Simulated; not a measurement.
## CdO (Monteponite, Fm-3m): thermal expansion from first principles

Aim: the lattice, expansion, heat capacity and bulk modulus of CdO (Monteponite) as it warms.

Measurements to reproduce:
- heat capacity C_P per formula unit 43.7 J/mol/K near room temperature (given in “High-Throughput Prediction of Finite-Temperature Properties using the Quasi-Harmonic Approximation”, 2016, arXiv:1603.06924)

Method: DFT PBEsol, scalar-relativistic, plane waves, PAW, in the first sound run; inputs show where later runs differ.

### Step 1. Starting point

It takes space group Fm-3m (No. 225, cubic). Conventional cell: a = 4.699 Å, b = 4.699 Å, c = 4.699 Å, α = 90.00°, β = 90.00°, γ = 90.00°. Nearest to Cd lie 6 O at 2.35 Å. O has 6 Cd at 2.35 Å nearest. Farther neighbours and most contacts between anions are not listed.

### Step 2. A first coarse run

Before spending time, one coarse run tells the gap and the pressure of the starting cell.

Contents of input.yaml:

```yaml
crystal:
  lattice:
    - [0.0, 2.3495, 2.3495]
    - [2.3495, 0.0, 2.3495]
    - [2.3495, 2.3495, 0.0]
  atoms:
    - { symbol: Cd, position: [0.0, 0.0, 0.0] }
    - { symbol: O, position: [0.5, 0.5, 0.5] }
kpoints:
  mp_grid: { grid: [6, 6, 6] }
hamiltonian:
  xc: pbesol
scf:
  occupations: { method: gaussian, width: 0.1 }
  lower_state_search: "off"
output:
  forces: true
  stress: true
  eigenvalues: true
```

Run with:

```console
> dft run input.yaml --threads 8 --pin off --max-ram 16384MiB --backend cpu --events-out ev --progress --plain --runs-dir out
```

Numbers of over 12 decimals in the logs are rounded to 6 here.

The program printed:

```text
Engine: dft, aarch64-unknown-linux-gnu
Pseudopotentials: kind: paw
Pseudopotential: Cd, paw, valence charge 20, recommended cutoff 420 eV (normal), Cd.paw
Pseudopotential: O, paw, valence charge 6, recommended cutoff 420 eV (normal), O.paw
Functional definition: PBEsol
  exchange = pbesol_x
  correlation = pbesol_c
Crystal: 2 atoms, lattice volume = 25.939 Å³
Basis set: ecut = 420 eV, 531 PW (Γ), exchange–correlation on 48×48×48 points (8 copies of the dense FFT grid, shifted against one another)
Bands: 17, of which v1, the nominal top of the filled ones, is band 13 counted from 1 (12 counted from 0)
Symmetry: 48 space group operations
Space group: Fm-3m (ITA 225), of the structure as read, at distance tolerance 3.0e-5 Å
k-points: 16 of 216
Non-local potential: Cd, projectors of the file, l = 0: 3, l = 1: 2, l = 2: 2, l = 3: 1
Non-local potential: O, projectors of the file, l = 0: 2, l = 1: 2, l = 2: 1
PAW form: soft (Blöchl's): semilocal exchange-correlation on the pseudo side does not see the compensation charge
PAW frozen core: Cd, regenerated for the run's functional, and the local potential with it (the file was generated under x = pbe(κ = 0.804, μ = 0.219515), c = pbe(β = 0.066725))
PAW frozen core: O, regenerated for the run's functional, and the local potential with it (the file was generated under x = pbe(κ = 0.804, μ = 0.219515), c = pbe(β = 0.066725))
PAW one-centre angular grid: Cd, 590 points (default); XC on 64 Gauss nodes
PAW one-centre angular grid: O, 110 points (default); XC on 64 Gauss nodes
Initial density: superposition of atomic densities (neutral atoms: chi_scale 0, normalization atom), corrected by the library's trained network
Initial wavefunctions: pseudopotential atomic-orbital guess
Functional: x = pbesol(κ = 0.804, μ = 0.123457), c = pbesol(β = 0.046)
SCF iter   1: F=—  HF=-8744.501010 eV  |F-HF|=—  |Δ(HF+E_count)|=         —  Δρ=1.63e-2  dr2=5.92e-2  ethr=1.77e-3  ⟨swp⟩=4.6  Hψ=1156  notcnv=0
preconditioner: auto → none  [insulator: Δε(μ)=1.360 eV  Ē_g=15.253 eV  σ=0.100 eV  W_gap=0.89  n_scr=14 (ndim 8)  ℏωp=30.9 eV  f_vac=0.000  D(μ)=0.25/eV (n_scr^D=0)  ε∞_Penn≈5.1]
SCF iter   2: F=—  HF=-8744.487374 eV  |F-HF|=—  |Δ(HF+E_count)|=   1.36e-2  Δρ=5.22e-3  dr2=7.39e-3  ethr=2.28e-4  ⟨swp⟩=2.0  Hψ=433  notcnv=0
SCF iter   3: F=—  HF=-8744.485726 eV  |F-HF|=—  |Δ(HF+E_count)|=   1.65e-3  Δρ=1.03e-3  dr2=1.67e-4  ethr=2.84e-5  ⟨swp⟩=2.0  Hψ=331  notcnv=0
SCF iter   4: F=—  HF=-8744.485673 eV  |F-HF|=—  |Δ(HF+E_count)|=   5.21e-5  Δρ=3.10e-4  dr2=1.15e-5  ethr=6.41e-7  ⟨swp⟩=2.5  Hψ=491  notcnv=0
SCF iter   5: F=—  HF=-8744.485667 eV  |F-HF|=—  |Δ(HF+E_count)|=   6.49e-6  Δρ=1.97e-5  dr2=6.85e-8  ethr=4.43e-8  ⟨swp⟩=1.4  Hψ=294  notcnv=0
SCF iter   6: F=-8744.485667 eV  HF=-8744.485667 eV  |F-HF|=4.09e-10  |Δ(HF+E_count)|=   1.80e-9  Δρ=2.12e-6  dr2=3.14e-10  ethr=2.64e-10  ⟨swp⟩=2.0  Hψ=953  notcnv=0
SCF 1 converged in 6 iterations: F = -8744.485667 eV  dr2 = 3.14e-10
  greatest PAW one-centre occupation: 1.000 electrons in one spin orbital (limit 2), on the Cd atom at site 0 (counted from 0), in its partial waves of l = 0
SCF converged after 6 iterations
Free energy (F): -8744.485667 eV
Harris-Foulkes:  -8744.485667 eV  (|F-HF|=4.09e-10)
Internal energy: -8744.484418 eV  (E = F + TS)
E sigma→0 (E₀):  -8744.485042 eV
Entropy (-TS):   -0.001249 eV (-0.625 meV/atom)
Fermi energy:    12.624497 eV
--- Per-component energies (eV) ---
  E_band       = -354.720920
  E_kinetic    = 678.713196
  E_local      = -3034.514186  (includes V_loc(G=0)·N_el)
  E_nonlocal   = 87.202997
  E_hartree    = 1402.879485
  E_xc         = -247.773122
  E_vxc        = -313.857888  (∫ρ·V_xc dr)
  E_paw        = -4167.772334  (= ΣΔE_a)
  E_vpaw       = -578.026885  (= ΣTr[D̂ρ^β])
  E_aug_tail   = 0.002372  (compensation charges beyond the density's cutoff)
  E_ewald      = -3463.600073
  E_core_change = 0.377248  (= ΣΔE_core)
  E_smearing   = -0.001249  (= −TS)
  E_closure    = 0.000000  (closes the sum)
  Σ components = -8744.485667   (vs F -8744.485667, Δ=0.00e0)
--- Forces (eV/Å), atoms counted from 1 ---
  atom   1  Cd    -0.00000000     0.00000000     0.00000000
  atom   2  O      0.00000000    -0.00000000    -0.00000000
  max |Σ_I F_I| component: 1.25e-29 eV/Å
--- Stress (GPa, compression-positive) ---
       -0.753984       0.000000       0.000000
        0.000000      -0.753984      -0.000000
        0.000000       0.000000      -0.753984
  P = ⅓ Tr σ = -0.7540 GPa (-7.540 kbar)
--- Band table (eV; the first three rows and the last of 16) ---
  k-point 0: bands = [... 9 lower, 6.1827, 11.1416, 11.1416, 11.1416, 12.0230, 26.8385, 29.4255, 29.4255]
  k-point 1: bands = [... 9 lower, 6.0938, 9.5979, 11.5124, 11.5124, 13.9862, 24.4029, 27.5618, 27.5618]
  k-point 2: bands = [... 9 lower, 6.3125, 8.7761, 12.2021, 12.2021, 15.9992, 21.0929, 25.2148, 25.2148]
  k-point 15: bands = [... 9 lower, 6.7975, 8.9603, 9.8908, 10.5461, 17.7853, 21.0407, 21.9238, 23.9374]
```

Elapsed: 0.33 s, on 8 threads of Arm Neoverse V1, shared host; peak memory 0.28 GiB; 1 s of CPU time.

Numbers from this step:

```
pressure          : -0.7540 GPa
volume per atom   : 12.97 Å³/atom
gap on the k-mesh : 0 eV
```

The start is under -0.75 GPa at this level and looks like a metal on this mesh.

### Step 3. Finding the static equilibrium

Phonons are second derivatives about a minimum, so cell and atoms are relaxed first, inside the symmetry of the start.

input.yaml, the sections that differ from step 2:

```yaml
kpoints:
  mp_grid: { grid: [16, 16, 16] }
output:
  forces: true
  stress: true
  eigenvalues: true
  write_density: true
  write_potential: true
  elf: true
  volumetric_format: npy
relax:
  adjacent_minimum: "off"
  f_tol: 0.005
  max_steps: 80
  cell: { stress_tol: 0.05 }
# crystal, hamiltonian, scf: as in step 2
```

The program printed:

```text
[...]
Crystal: 2 atoms, lattice volume = 25.939 Å³
Basis set: ecut = 420 eV, 531 PW (Γ), exchange–correlation on 48×48×48 points (8 copies of the dense FFT grid, shifted against one another)
Bands: 17, of which v1, the nominal top of the filled ones, is band 13 counted from 1 (12 counted from 0)
Symmetry: 48 space group operations
[...]
k-points: 145 of 4096
[...]
SCF iter   1: F=—  HF=-8744.499263 eV  |F-HF|=—  |Δ(HF+E_count)|=         —  Δρ=1.63e-2  dr2=5.90e-2  ethr=1.77e-3  ⟨swp⟩=4.7  Hψ=10631  notcnv=0
[...]
SCF iter   6: F=-8744.484135 eV  HF=-8744.484135 eV  |F-HF|=4.40e-10  |Δ(HF+E_count)|=   2.40e-9  Δρ=2.10e-6  dr2=2.94e-10  ethr=3.22e-10  ⟨swp⟩=4.8  Hψ=12535  notcnv=0
SCF 1 converged in 6 iterations: F = -8744.484135 eV  dr2 = 2.94e-10
[...]
relax step   1: F+E_penalty+E_count = -8744.48413513 eV  Δ(F+E_penalty+E_count) = +0.000e0 eV  max|allowed force component| = 7.428e-30 eV/Å  Δτ_max = 0.0000 Å  P = -0.788 GPa  Ω = 25.939 Å³  (6 SCF iters, dr2 threshold 1.00e-7 eV, accepted)
Crystal: 2 atoms, lattice volume = 25.770 Å³
[...]
iter 1 solved again at ethr=2.64e-7 eV; its pass at ethr=3.10e-3 eV (dr2=6.87e-5 eV) is discarded
[...]
SCF iter   6: F=-8744.485015 eV  HF=-8744.485015 eV  |F-HF|=3.64e-12  |Δ(HF+E_count)|=  4.73e-11  Δρ=6.94e-8  dr2=5.65e-13  ethr=1.00e-12  ⟨swp⟩=3.9  Hψ=10256  notcnv=0
SCF 2 converged in 6 iterations: F = -8744.485015 eV  dr2 = 5.65e-13
relax step   2: F+E_penalty+E_count = -8744.48501518 eV  Δ(F+E_penalty+E_count) = -8.800e-4 eV  max|allowed force component| = 6.968e-30 eV/Å  Δτ_max = 0.0000 Å  P = +0.183 GPa  Ω = 25.770 Å³  energy of the carried Pulay correction = +5.576e-4 eV  (6 SCF iters, dr2 threshold 2.00e-7 eV, accepted)
Crystal: 2 atoms, lattice volume = 25.802 Å³
[...]
SCF iter   6: F=-8744.484928 eV  HF=-8744.484928 eV  |F-HF|=0.00e0  |Δ(HF+E_count)|=  1.82e-12  Δρ=1.10e-8  dr2=7.58e-15  ethr=1.00e-12  ⟨swp⟩=3.1  Hψ=8694  notcnv=0
SCF 3 converged in 6 iterations: F = -8744.484928 eV  dr2 = 7.58e-15
relax step   3: F+E_penalty+E_count = -8744.48492822 eV  Δ(F+E_penalty+E_count) = +8.695e-5 eV  max|allowed force component| = 6.705e-30 eV/Å  Δτ_max = 0.0000 Å  P = -0.002 GPa  Ω = 25.802 Å³  energy of the carried Pulay correction = +4.527e-4 eV  (6 SCF iters, accepted)
[...]
SCF iter   6: F=-8744.484491 eV  HF=-8744.484491 eV  |F-HF|=1.82e-12  |Δ(HF+E_count)|=  1.82e-12  Δρ=1.13e-8  dr2=1.07e-14  ethr=1.00e-12  ⟨swp⟩=3.0  Hψ=8555  notcnv=0
SCF 4 converged in 6 iterations: F = -8744.484491 eV  dr2 = 1.07e-14
relax step   4: F+E_penalty+E_count = -8744.48449106 eV  Δ(F+E_penalty+E_count) = +4.372e-4 eV  max|allowed force component| = 1.032e-29 eV/Å  Δτ_max = 0.0000 Å  P = -0.027 GPa  Ω = 25.802 Å³  stress off target by 2.70e-2 GPa  SCF on the basis re-selected at this cell (its energy is not comparable with the rows above)  (6 SCF iters)
basis re-selected at this cell: Δ(F+E_penalty+E_count) = +4.372e-4 eV, ΔP = -0.025 GPa vs the last step (what re-selecting the basis moved, of the pressure what is left beyond the Pulay correction that the steps carried, after the strain that the cell walked since its last selection, with what the two solves' SCF thresholds leave and, on support functions, any second-order correction that the steps lacked; it is no m [...]
SCF converged after 6 iterations
Free energy (F): -8744.484491 eV
[...]
Internal energy: -8744.483893 eV  (E = F + TS)
E sigma→0 (E₀):  -8744.484192 eV
Entropy (-TS):   -0.000598 eV (-0.299 meV/atom)
Fermi energy:    12.721395 eV
[...]
--- Stress (GPa, compression-positive) ---
       -0.027019       0.000000      -0.000000
        0.000000      -0.027019       0.000000
       -0.000000       0.000000      -0.027019
  P = ⅓ Tr σ = -0.0270 GPa (-0.270 kbar)
--- Band table (eV; the first three rows and the last of 145) ---
  k-point 0: bands = [... 9 lower, 6.2850, 11.2308, 11.2308, 11.2308, 12.1418, 26.9484, 29.5704, 29.5704]
  k-point 1: bands = [... 9 lower, 6.2529, 10.7494, 11.2900, 11.2900, 12.6804, 26.5575, 29.0102, 29.2044]
  k-point 2: bands = [... 9 lower, 6.1936, 10.0794, 11.4549, 11.4549, 13.5270, 25.4499, 28.3670, 28.3670]
  k-point 144: bands = [... 9 lower, 6.9032, 9.5830, 9.5830, 10.7322, 18.6110, 21.4498, 21.4498, 23.3061]
--- Relaxed structure (3 steps of the walk, 3 accepted, 1 SCFs on fresh bases) ---
  F+E_penalty+E_count = -8744.48449106 eV   max|allowed force component| = 1.032e-29 eV/Å   (the final SCF, on the basis selected at the relaxed cell)
  cell:  # Å, volume = 25.8017 Å³
    - [0, 2.345341, 2.345341]
    - [2.345341, 0, 2.345341]
    - [2.345341, 2.345341, 0]
  atoms:
    - { symbol: Cd, position: [0, 0, 0] }
    - { symbol: O, position: [0.5, 0.5, 0.5] }
```

It took 2.5 s on 8 threads; peak memory 0.39 GiB.

The steps of the relaxation:

```csv
step,energy less that of the first step (eV),largest force component (eV/Å),pressure (GPa),volume (Å³)
1,0.0000,0.0000,-0.79,25.94
2,-0.0009,0.0000,0.18,25.77
3,-0.0008,0.0000,0.00,25.80
4*,-0.0004,0.0000,-0.03,25.80
```

Relaxation steps marked * repeat the geometry before them on a plane-wave basis chosen anew for their cell, so energy and pressure can jump there.

Forces are held to the 48 operations that the run works with; a distortion that breaks them can't arise in this run.

```csv
"conventional cell, symmetrised",before,after,change
a (Å),4.699,4.691,-0.2 %
b (Å),4.699,4.691,-0.2 %
c (Å),4.699,4.691,-0.2 %
volume (Å³/atom),12.97,12.90,-0.5 %
```

Final coordinates:

```xyz
2
Lattice="0.0000 2.3453 2.3453 2.3453 0.0000 2.3453 2.3453 2.3453 0.0000" Properties=species:S:1:pos:R:3 pbc="T T T"
Cd    0.0000    0.0000    0.0000
O     2.3453    2.3453    2.3453
```

Numbers from this step:

```yaml
pressure: -0.02702 GPa
volume_per_atom: 12.90 Å³/atom
```

ELF in the ac plane of the conventional cell at fractional y = 0.000, with atoms of Cd and O within 0.2 Å of it. It is the smooth field of the valence electrons, not physical close to the nuclei.

Values, 14 rows by 14 columns, each cell a mean:
```
0.76 0.59 0.36 0.14 0.43 0.78 0.69 0.60 0.78 0.67 0.20 0.23 0.48 0.70
0.51 0.42 0.25 0.12 0.32 0.67 0.78 0.79 0.76 0.51 0.16 0.17 0.35 0.48
0.25 0.20 0.12 0.09 0.16 0.32 0.43 0.44 0.37 0.22 0.10 0.10 0.17 0.23
0.21 0.19 0.14 0.08 0.09 0.12 0.14 0.15 0.13 0.10 0.08 0.10 0.16 0.20
0.69 0.61 0.38 0.14 0.12 0.25 0.36 0.39 0.31 0.19 0.10 0.22 0.51 0.67
0.74 0.79 0.61 0.19 0.20 0.42 0.59 0.64 0.52 0.31 0.13 0.37 0.76 0.78
0.45 0.74 0.69 0.21 0.25 0.51 0.76 0.85 0.64 0.39 0.15 0.44 0.79 0.60
0.60 0.78 0.67 0.20 0.23 0.48 0.70 0.76 0.59 0.36 0.14 0.43 0.78 0.69
0.79 0.76 0.51 0.16 0.17 0.35 0.48 0.51 0.42 0.25 0.12 0.32 0.67 0.78
0.44 0.37 0.22 0.10 0.10 0.17 0.23 0.25 0.20 0.12 0.09 0.16 0.32 0.43
0.15 0.13 0.10 0.08 0.10 0.16 0.20 0.21 0.19 0.14 0.08 0.09 0.12 0.14
0.39 0.31 0.19 0.10 0.22 0.51 0.67 0.69 0.61 0.38 0.14 0.12 0.25 0.36
0.64 0.52 0.31 0.13 0.37 0.76 0.78 0.74 0.79 0.61 0.19 0.20 0.42 0.59
0.85 0.64 0.39 0.15 0.44 0.79 0.60 0.45 0.74 0.69 0.21 0.25 0.51 0.76
```
Columns run along a (4.7 Å), rows up along c (4.7 Å), edges of the conventional cell, whose origin can differ from the input's. Atoms in or near the plane, at fractional coordinates: Cd at (0.00, 0.00), Cd at (0.50, 0.50), O at (0.50, 0.00), O at (0.00, 0.50).

Valence density in the ac plane of the conventional cell at fractional y = 0.000, with atoms of Cd and O within 0.2 Å of it. It is the smooth field of the valence electrons, not physical close to the nuclei.

Ten even steps from '0' (0 e/Å³) to '9' (24 e/Å³), each cell a mean:
```
84000012100026
21000000000002
00000000000000
00000000000000
00000001000000
10000145200001
21000289510002
21000268400001
00000022100000
00000000000000
00000000000000
10000000000000
52000011000014
95100022100028
```
Columns run along a (4.7 Å), rows up along c (4.7 Å), edges of the conventional cell, whose origin can differ from the input's. Atoms in or near the plane, at fractional coordinates: Cd at (0.00, 0.00), Cd at (0.50, 0.50), O at (0.50, 0.00), O at (0.00, 0.50).

Electrostatic potential energy in the ac plane of the conventional cell at fractional y = 0.000, with atoms of Cd and O within 0.2 Å of it. With pseudopotentials it is smooth inside the atoms' cores, unlike the true potential.

Values in eV, 14 rows by 14 columns, each cell a mean:
```
-19 -13  -6   9  15  -3 -27 -29 -19  11  13   1 -10 -16
-11  -8   1  12  16  13  -3  -9   6  16  15   8  -5 -10
  0   4  11  15  16  16  15  14  15  16  16  13   8   1
 13  14  15  15  15  12   9   8  10  14  15  16  15  13
  8  14  16  15  11   1  -6  -7  -3   6  14  16  16  11
-24  -8  14  14   4  -8 -13 -14 -11  -3  10  15   6 -19
-30 -24   8  13   0 -11 -19 -22 -14  -7   8  14  -9 -29
-29 -19  11  13   1 -10 -16 -19 -13  -6   9  15  -3 -27
 -9   6  16  15   8  -5 -10 -11  -8   1  12  16  13  -3
 14  15  16  16  13   8   1   0   4  11  15  16  16  15
  8  10  14  15  16  15  13  13  14  15  15  15  12   9
 -7  -3   6  14  16  16  11   8  14  16  15  11   1  -6
-14 -11  -3  10  15   6 -19 -24  -8  14  14   4  -8 -13
-22 -14  -7   8  14  -9 -29 -30 -24   8  13   0 -11 -19
```
Columns run along a (4.7 Å; values clipped at the 3rd and 97th percentile), rows up along c (4.7 Å), edges of the conventional cell, whose origin can differ from the input's. Atoms in or near the plane, at fractional coordinates: Cd at (0.00, 0.00), Cd at (0.50, 0.50), O at (0.50, 0.00), O at (0.00, 0.50).

### Step 4. Tight relaxation

The thresholds are tightened for a last relaxation ahead of the phonons, and where mesh or smearing change with them the cell follows.

Contents of input.yaml:

```yaml
crystal:
  lattice:
    - [0.0, 2.3453409449, 2.3453409449]
    - [2.3453409449, 0.0, 2.3453409449]
    - [2.3453409449, 2.3453409449, 0.0]
  atoms:
    - { symbol: Cd, position: [0.0, 0.0, 0.0] }
    - { symbol: O, position: [0.5, 0.5, 0.5] }
kpoints:
  mp_grid: { grid: [16, 16, 16] }
hamiltonian:
  xc: pbesol
scf:
  occupations: { method: methfessel_paxton, width: 0.2 }
  lower_state_search: "off"
output:
  forces: true
  stress: true
  eigenvalues: true
relax:
  adjacent_minimum: "off"
  f_tol: 0.001
  max_steps: 60
  cell: { stress_tol: 0.01 }
```

The program printed:

```text
[...]
Crystal: 2 atoms, lattice volume = 25.802 Å³
Basis set: ecut = 420 eV, 531 PW (Γ), exchange–correlation on 48×48×48 points (8 copies of the dense FFT grid, shifted against one another)
Bands: 17, of which v1, the nominal top of the filled ones, is band 13 counted from 1 (12 counted from 0)
Symmetry: 48 space group operations
[...]
k-points: 145 of 4096
[...]
k-point 144: bands = [... 9 lower, 6.9109, 9.5891, 9.5891, 10.7392, 18.6208, 21.4588, 21.4588, 23.3160]
--- Relaxed structure (3 steps of the walk, 3 accepted, 1 SCFs on fresh bases) ---
[...]
cell:  # Å, volume = 25.7923 Å³
    - [0, 2.345056, 2.345056]
    - [2.345056, 0, 2.345056]
    - [2.345056, 2.345056, 0]
  atoms:
    - { symbol: Cd, position: [0, 0, 0] }
    - { symbol: O, position: [0.5, 0.5, 0.5] }
[key lines of the parts left out:]
SCF converged after 3 iterations
Free energy (F): -8744.483000 eV
Fermi energy:    12.692815 eV
P = ⅓ Tr σ = -0.0018 GPa (-0.018 kbar)
```

Wall time 2.2 s (8 threads); peak memory 0.39 GiB.

Little changed from the start: no atom moved by 0.005 Å and no cell edge by 0.1 %.

Numbers from this step:

```
pressure : -0.001811 GPa
```

The residual pressure is -0.0018 GPa, small enough for phonons.

(Continued in part 2 of 4.)

[Logs are printed without paths, hosts, clocks, repeated set-up lines and the standing remarks that a program may print on its own settings, such as how far it seeks lower states.]

[Hosts, paths, dates, database ids (printed as entryN), source tags and the programs' standing remarks are cut or masked in the printed files.]

[A step with changed settings may run another functional than the one named; its input shows which.]

[Pressures of single members of a volume series are the stress at the run's cutoff; with an incomplete basis they can lie off −dE/dV of the same runs, and they are not shown converged.]
